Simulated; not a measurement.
# NaBi (P4/mmm): from the cell to its phonons, part 3 of 3

How does NaBi (P4/mmm) vibrate, and is this structure a minimum?

DFT PBEsol, scalar-relativistic, plane waves, PAW; PAW set soft_1.

So far. Step 3 (Tight relaxation): The forces vanish by symmetry and the pressure is -0.002 GPa, within the tolerances set. The cell now holds 27.79 Å³/atom. Step 4 (Modes at Γ): Before it was imposed, the acoustic sum rule was missed by 1.6e-5 eV/Å². Small misses are needed for a sound result but don't prove that mesh and cutoff are converged. The lowest optical mode is real, 102 cm⁻¹. The relaxed cell has a = 3.378, c = 4.871 Å (conventional setting).

## 5. Phonons on a q mesh

Stability and thermal properties need the whole zone. Linear response on a 4×4×2 q mesh gives force constants as far as a supercell of that size would.

The input, input.yaml:

```yaml
crystal:
  lattice:
    - [3.3776781466, 0.0, 0.0]
    - [0.0, 3.3776781466, 0.0]
    - [0.0, 0.0, 4.8712213389]
  atoms:
    - { symbol: Na, position: [0.5, 0.5, 0.5] }
    - { symbol: Bi, position: [0.0, 0.0, 0.0] }
kpoints:
  mp_grid: { grid: [16, 16, 10] }
hamiltonian:
  xc: pbesol
  pseudopotentials: { kind: paw, paw: { folder: soft_1 }, xc_functional: pbe }
scf:
  occupations: { method: methfessel_paxton, width: 0.2 }
output:
  eigenvalues: true
phonons:
  method: dfpt
  qmesh: [4, 4, 2]
  temperatures: { t_max: 1000, t_step: 50 }
  qpath:
    path:
      - [[0.0, 0.0, 0.0], [0.0, 0.5, 0.0], [0.5, 0.5, 0.0], [0.0, 0.0, 0.0], [0.0, 0.0, 0.5], [0.0, 0.5, 0.5], [0.5, 0.5, 0.5], [0.0, 0.0, 0.5]]
      - [[0.0, 0.5, 0.0], [0.0, 0.5, 0.5]]
      - [[0.5, 0.5, 0.0], [0.5, 0.5, 0.5]]
    npoints: 10
```

On the command line:

```bash
> dft run input.yaml --threads 4 --pin off --max-ram 15360MiB --backend cpu --events-out ev --progress --plain --runs-dir out
```

Numbers of over 12 decimals in the logs are rounded to 6 here.

What it wrote:

```text
[...]
Crystal: 2 atoms, lattice volume = 55.574 Å³
Basis set: ecut = 420 eV, 1073 PW (Γ), exchange–correlation on 48×48×72 points (8 copies of the dense FFT grid, shifted against one another)
Bands: 16, of which v1, the nominal top of the filled ones, is band 12 counted from 1 (11 counted from 0)
Symmetry: 16 space group operations
k-points: 270 of 2560
[...]
SCF iter   1: F=—  HF=-13721.626298 eV  |F-HF|=—  |Δ(HF+E_count)|=         —  Δρ=4.39e-2  dr2=1.51e0  ethr=3.10e-3  ⟨swp⟩=5.0  Hψ=23319  notcnv=0
[...]
SCF iter  12: F=-13720.974809 eV  HF=-13720.974809 eV  |F-HF|=0.00e0  |Δ(HF+E_count)|=  3.64e-12  S|Δr|=    0.00e0  Δρ=5.49e-8  dr2=1.50e-12  ethr=1.00e-12  ⟨swp⟩=5.8  Hψ=17087  notcnv=0
[...]
SCF 1 converged in 12 iterations: F = -13720.974809 eV  dr2 = 1.50e-12
[...]
SCF iter   3: F=-13720.974809 eV  HF=-13720.974809 eV  |F-HF|=1.64e-11  |Δ(HF+E_count)|=  3.09e-11  S|Δr|=    0.00e0  Δρ=1.32e-7  dr2=7.13e-12  ethr=1.00e-12  ⟨swp⟩=4.2  Hψ=12796  notcnv=0
SCF 2 converged in 3 iterations: F = -13720.974809 eV  dr2 = 7.13e-12
phonons: the bands overlap, so this run is a metal and interpolates without the dipole-dipole term. If the crystal is really an insulator or semiconductor, its LO-TO splitting is missing
NSCF: frozen V_eff on 270 k-points
WARN: eigensolver did not converge in 8 slots of this pass, the one above among them; of largest residual over every band (k=52): 1 band(s) unlocked (lowest unlocked band 15, counted from 0; max residual 1.60e-4 eV among the unlocked bands, 1.60e-4 eV over every band); of lowest unlocked band (k=5): band 15
[...]
DFPT response loops at q = (0, 0, 0) (fractional): preconditioner auto → Kerker (q_TF=auto, 2.372 Å⁻¹) (partly filled bands, converged f_vac=0.000); β = 1.00, the filter's whole step (`scf.mixing.beta` (0.50) is not read by the response loops under this deck's `scf.mixing.preconditioner`; to damp them name `kerker` or `kerker_dos`, under which they read `scf.mixing.beta`, and type it under 1.00, their step now; both keys bind the ground state too); Broyden in place of MSR1
[...]
SCF converged after 12 iterations
[...]
Free energy (F): -13720.974809 eV
[...]
Internal energy: -13720.974392 eV  (E = F + TS)
E sigma→0 (E₀):  -13720.974705 eV
Entropy (-TS):   -0.000417 eV (-0.209 meV/atom)
Fermi energy:    7.724707 eV
[...]
--- Band table (eV; the first three rows and the last of 270) ---
  k-point 0: bands = [... 8 lower, -14.5857, -4.2546, 5.7004, 8.1794, 10.8363, 10.8363, 14.1207, 14.6367]
  k-point 1: bands = [... 8 lower, -14.5856, -4.2379, 5.3091, 8.7378, 10.8515, 10.8515, 14.1566, 14.6878]
  k-point 2: bands = [... 8 lower, -14.5855, -4.1933, 4.6237, 9.9253, 10.8919, 10.8919, 14.2558, 14.8410]
  k-point 269: bands = [... 8 lower, -14.5251, -0.9197, 5.3932, 5.3932, 7.6228, 10.8011, 11.3641, 11.3641]
--- Phonons (Γ-DFPT): 4 representative perturbations + reference (Σ response iterations 12) ---
  ASR residual: 1.670e-5 → 0.000e0 eV/Å²; symmetrization residual: 3.669e-6 eV/Å²
  ASR residual per site (eV/Å²): 1.67e-5 1.27e-5
  Γ frequencies (cm⁻¹): 0.00 0.00 0.00 102.14 102.14 161.65
--- Phonons (arbitrary-q DFPT): 12 irreducible q on the 4×4×2 mesh ---
  q = [0.0000, 0.0000, 0.0000] (star 1, of the zone-centre solve; hermiticity 3.69e-6, symmetrization 3.09e-12): -0.00 -0.00 0.00 102.14 102.14 161.65
  q = [0.0000, 0.0000, -0.5000] (star 1, 4 solved perturbations in 1512 linear systems a pass and spin channel, the states on 486 of 2560 k-point pairs; hermiticity 9.20e-14, symmetrization 3.86e-12): 32.07 32.07 58.02 94.50 94.50 146.85
  q = [0.0000, 0.2500, 0.0000] (star 4, 6 solved perturbations on 864 of 2560 k-point pairs; hermiticity 2.69e-6, symmetrization 8.95e-14): 28.32 34.90 60.25 94.86 139.13 154.11
[...]
sum rule: each row above includes the acoustic sum rule's correction from the zone centre's row sums; it moved no ω² by more than (0.44 cm⁻¹)²
  mesh force constants: q→R imaginary residual 4.13e-18; ASR residual 1.670e-5 → 0.000e0 eV/Å²; symmetrization residual 8.882e-16 eV/Å²
  interpolated dispersion: 93 rows × 6 modes
  density of states and harmonic sums: on the 20×20×14 q-mesh, interpolated from the force constants of a 4×4×2 supercell (no non-analytic term)
  largest difference from the sums on the solved wave vectors: F 5.25e-2 eV, S 7.07e-5 and C_V 1.82e-5 eV/K
  zero-point energy: 0.034667 eV/cell   skipped modes (ω ≤ 0): 9, of them read as no rigid motion or as one in doubt: 6 (7.143e-3 modes/cell left out, lowest -13.13 cm⁻¹)   left out of the sums: 1.28e-3 of the cell's modes: C_V's classical limit lies that fraction below 3 k_B per atom; for a crystal, a wire or a layer, F and S can be off by more, and a phonons.interpolated_qmesh denser along its periods is the remedy for the sampling
```

Elapsed: 10 min, on 4 threads of Arm Neoverse V2, shared host; peak memory 3.1 GiB; 41 min of CPU time.

Numbers from this step:

| Property | Result |
| --- | --- |
| sum-rule residual before enforcement | 1.67e-5 eV/Å² |
| lowest frequency on the path | -13.13 cm⁻¹ |
| highest frequency on the path or at a solved wavevector | 171.9 cm⁻¹ |
| lowest mode on the q mesh (acoustic modes at Γ apart) | -13.13 cm⁻¹ |

Frequencies (cm⁻¹) solved at each irreducible wavevector; negative means imaginary. Frequencies by wavevector, by row:

```
q in reciprocal lattice units  star  mode 1  mode 2  mode 3  mode 4  mode 5  mode 6
                        0 0 0     1       0       0       0   102.1   102.1   161.7
                     0 0 -0.5     1    32.1    32.1      58    94.5    94.5   146.8
                     0 0.25 0     4    28.3    34.9    60.2    94.9   139.1   154.1
                  0 0.25 -0.5     4    40.5    48.6    52.5    90.3   137.8   152.2
                     0 -0.5 0     2    40.5      51    52.1      85   143.3   171.9
                  0 -0.5 -0.5     2    38.1    44.6    52.4      86   151.4   168.8
                  0.25 0.25 0     4    49.6    58.2    69.8   135.9   136.4   149.1
               0.25 0.25 -0.5     4    55.1    57.6      66   132.3   136.1   151.8
                  0.25 -0.5 0     4    11.3    60.2    63.4   129.6   141.6   168.6
               0.25 -0.5 -0.5     4   -13.1    56.1    69.1   129.1   144.8   165.6
                  -0.5 -0.5 0     1    41.2    41.2      57   139.9   162.4   162.4
               -0.5 -0.5 -0.5     1    48.5    48.5    58.7   138.1   161.1   161.1
```

Interpolated from a 4×4×2 q mesh. The phonon branches at the labelled points (cm⁻¹):

```
    point  branch 1  branch 2  branch 3  branch 4  branch 5  branch 6
        Γ         0         0         0       102       102       162
  halfway        28        35        60        95       139       154
        X        40        51        52        85       143       172
  halfway        11        60        63       130       142       169
        M        41        41        57       140       162       162
  halfway        50        58        70       136       136       149
        Γ         0         0         0       102       102       162
  halfway        22        22        39        99        99       155
        Z        32        32        58        94        94       147
  halfway        40        49        52        90       138       152
        R        38        45        52        86       152       169
  halfway       -13        56        69       129       145       166
        A        48        48        59       138       161       161
  halfway        55        58        66       132       136       152
        Z        32        32        58        94        94       147
jump to X        40        51        52        85       143       172
  halfway        43        45        52        86       148       170
        R        38        45        52        86       152       169
jump to M        41        41        57       140       162       162
  halfway        45        45        58       139       162       162
        A        48        48        59       138       161       161
```

The phonon branches as a text plot (rows in cm⁻¹):

```
    168 |     ******                    *****            ****
    160 |*** *      ****    ****       *     *****           ****
    153 |   *      *    * **    **  *******      ******    **
    145 |    ******     **        **  *    ***   **    ****
    137 |          *****                     ****  *         ****
    130 |  *      *       *          *      *      **
    122 |                 *                         *
    114 |        *         *        *      *         *
    106 |**                 **                        *
     99 |***    *             **** *      *            *
     91 |   **                    ****** *              *
     83 |     **                        *                ****
     76 |
     68 |                **                **      *
     60 |   **   ********  *      **         ********  **    ****
     52 |  *  ***   *   ***      *  ********* * *******  ****
     45 |    *  *    ***  ***       ******    **     **  ********
     37 |   ****                *  ***  **            **   **
     29 | ***       *      **    ***      *  *          *
     22 |  *     * *        **  *
     14 |**       *          * *
      6 |*                     *
     -2 |                     *
     -9 |                                  **
         Γ     X     M        Γ   Z      R     A       Z|X R|M  A
```

The phonon density of states has structure finer than the step of the table below, so its rows give means over 10 cm⁻¹, whole bins alone (the curve runs from -13 to 173 cm⁻¹). Peaks (cm⁻¹: height): 45.0: 0.0812, 57.0: 0.155, 153.0: 0.110.

Tetrahedra on a 20×20×14 mesh, mean over bins of 2 cm-1. Interpolated from a 4×4×2 q mesh. Phonon density of states against wavenumber; means over each step:

| wavenumber (cm⁻¹) | phonon density of states (1/cm⁻¹/cell) |
| --- | --- |
| 0 | 6.8e-4 |
| 10 | 0.00296 |
| 20 | 0.0108 |
| 30 | 0.0254 |
| 40 | 0.0605 |
| 50 | 0.0857 |
| 60 | 0.100 |
| 70 | 0.0138 |
| 80 | 1.4e-4 |
| 90 | 0.0176 |
| 100 | 0.0279 |
| 110 | 0.0200 |
| 120 | 0.0178 |
| 130 | 0.0177 |
| 140 | 0.0462 |
| 150 | 0.0867 |
| 160 | 0.0473 |

Phonopy on the run's constants, 17x17x11 mesh, Gaussian sigma 2.0 cm-1. Interpolated from a 4×4×2 q mesh. Partial phonon density of states against wavenumber; read off at these points; values in 1/cm⁻¹/cell:

```csv
wavenumber (cm⁻¹),Bi,Na
-15.0,3.1e-6,0
-10.0,5.9e-4,2.2e-5
-5.0,8.8e-4,3.1e-5
0.0,5.1e-4,3.0e-5
5.0,3.1e-4,2.8e-5
10.0,0.00260,1.6e-4
15.0,0.00997,4.2e-4
20.0,0.00754,5.6e-4
25.0,0.0131,9.0e-4
30.0,0.0259,0.00141
35.0,0.0374,0.00191
40.0,0.0542,0.00247
45.0,0.073,0.00322
50.0,0.0714,0.00246
55.0,0.129,0.00315
56.6,0.135,0.00283
60.0,0.0936,0.00139
65.0,0.0513,6.4e-4
70.0,0.00933,8.1e-5
75.0,5.2e-5,0
80.0,0,9.8e-5
85.0,4.3e-5,0.00591
90.0,3.6e-4,0.0210
95.0,7.9e-4,0.0212
100.0,0.00129,0.0315
105.0,9.6e-4,0.0196
110.0,7.2e-4,0.0194
115.0,4.2e-4,0.0173
120.0,6.7e-4,0.0195
125.0,2.5e-4,0.0138
130.0,3.6e-4,0.0165
135.0,5.2e-4,0.0219
140.0,4.5e-4,0.0448
145.0,0.00205,0.0753
150.0,0.00422,0.0874
155.0,0.00328,0.0609
160.0,0.00121,0.0449
165.0,7.8e-4,0.0399
170.0,3.3e-4,0.0199
175.0,9.2e-6,7.7e-4
180.0,0,0
```

Second derivatives of the energy by pair, one row for each kind of neighbour of each atom listed. Each entry sums the pair over the periodic images of the supercell that the q mesh stands for, and in a polar crystal it holds the long-range dipole part too. Force constants by pair, by row:

| atom | neighbour | distance (Å) | third of the trace (eV/Å²) | along the pair's line (eV/Å²) |
| --- | --- | --- | --- | --- |
| Na1 | itself | 0 | 1.598 | – |
| Na1 | Na | 3.378 | -0.1071 | -0.4043 |
| Na1 | Bi | 3.411 | -0.1454 | -0.4834 |
| Na1 | Na | 4.777 | -0.0029 | -0.008 |
| Na1 | Na | 4.871 | 0.0136 | -0.0022 |
| Na1 | Bi | 5.87 | -0.002 | -0.025 |
| Na1 | Na | 5.928 | 0.0028 | 0.0013 |
| Na1 | Na | 6.755 | -0.004 | 9.00e-4 |
| Na1 | Na | 6.822 | 0.0016 | 0.0032 |
| Bi2 | itself | 0 | 2.372 | – |
| Bi2 | Bi | 3.378 | -0.0532 | 0.0056 |
| Bi2 | Na | 3.411 | -0.1454 | -0.4834 |
| Bi2 | Bi | 4.777 | -0.0433 | -0.1275 |
| Bi2 | Bi | 4.871 | -0.0822 | -0.1475 |
| Bi2 | Na | 5.87 | -0.002 | -0.025 |
| Bi2 | Bi | 5.928 | -5.00e-4 | -0.0227 |
| Bi2 | Bi | 6.755 | -0.3699 | -1.114 |
| Bi2 | Bi | 6.822 | 0.0133 | 0.0063 |

Symmetry leaves 12 wavevectors to solve. The lowest mode among them, the acoustic zeros apart, lies at q = (0.25, -0.5, -0.5) and is imaginary, 13.1i cm⁻¹, so the energy falls along it.

## 6. Results

```
space group after relaxation (within 0.01 Å)            : P4/mmm
volume per atom                                         : 27.8 Å³
electronic character                                    : no gap on this mesh
highest optical mode at the zone centre (no LO-TO term) : 162 cm⁻¹
lowest optical zone-centre mode                         : 102 cm⁻¹
lowest mode on the q mesh (acoustic modes at Γ apart)   : -13.1 cm⁻¹
highest frequency on the path or at a solved wavevector : 172 cm⁻¹
imaginary modes on the 4×4×2 q mesh                     : yes
```

**Reading.** Modes are clearly imaginary (beyond 10i cm⁻¹) at 1 of the 12 irreducible wavevectors, most at q = (0.25, -0.5, -0.5) (13.1i cm⁻¹), so this structure is not a minimum of the energy. The optical modes at Γ span 102 to 162 cm⁻¹. The highest mode in this list at Γ, 161.7 cm⁻¹, is mostly motion of Na (90 % of the kinetic energy). With no gap, or one that is small against the smearing, the frequencies hang on the k mesh and the smearing, most of all near Kohn anomalies. Spin-orbit coupling is left out, which can matter for the heavy elements here. The PAW files were made for PBE and serve the other functionals too. A phonon run warned that its eigensolver left some bands unconverged in a pass. These are harmonic frequencies at zero temperature: anharmonic shifts, linewidths and thermal expansion are left out.

[Logs are printed without paths, hosts, clocks, repeated set-up lines and the standing remarks that a program may print on its own settings, such as how far it seeks lower states.]

[Hosts, paths, dates, database ids (printed as entryN), source tags and the programs' standing remarks are cut or masked in the printed files.]
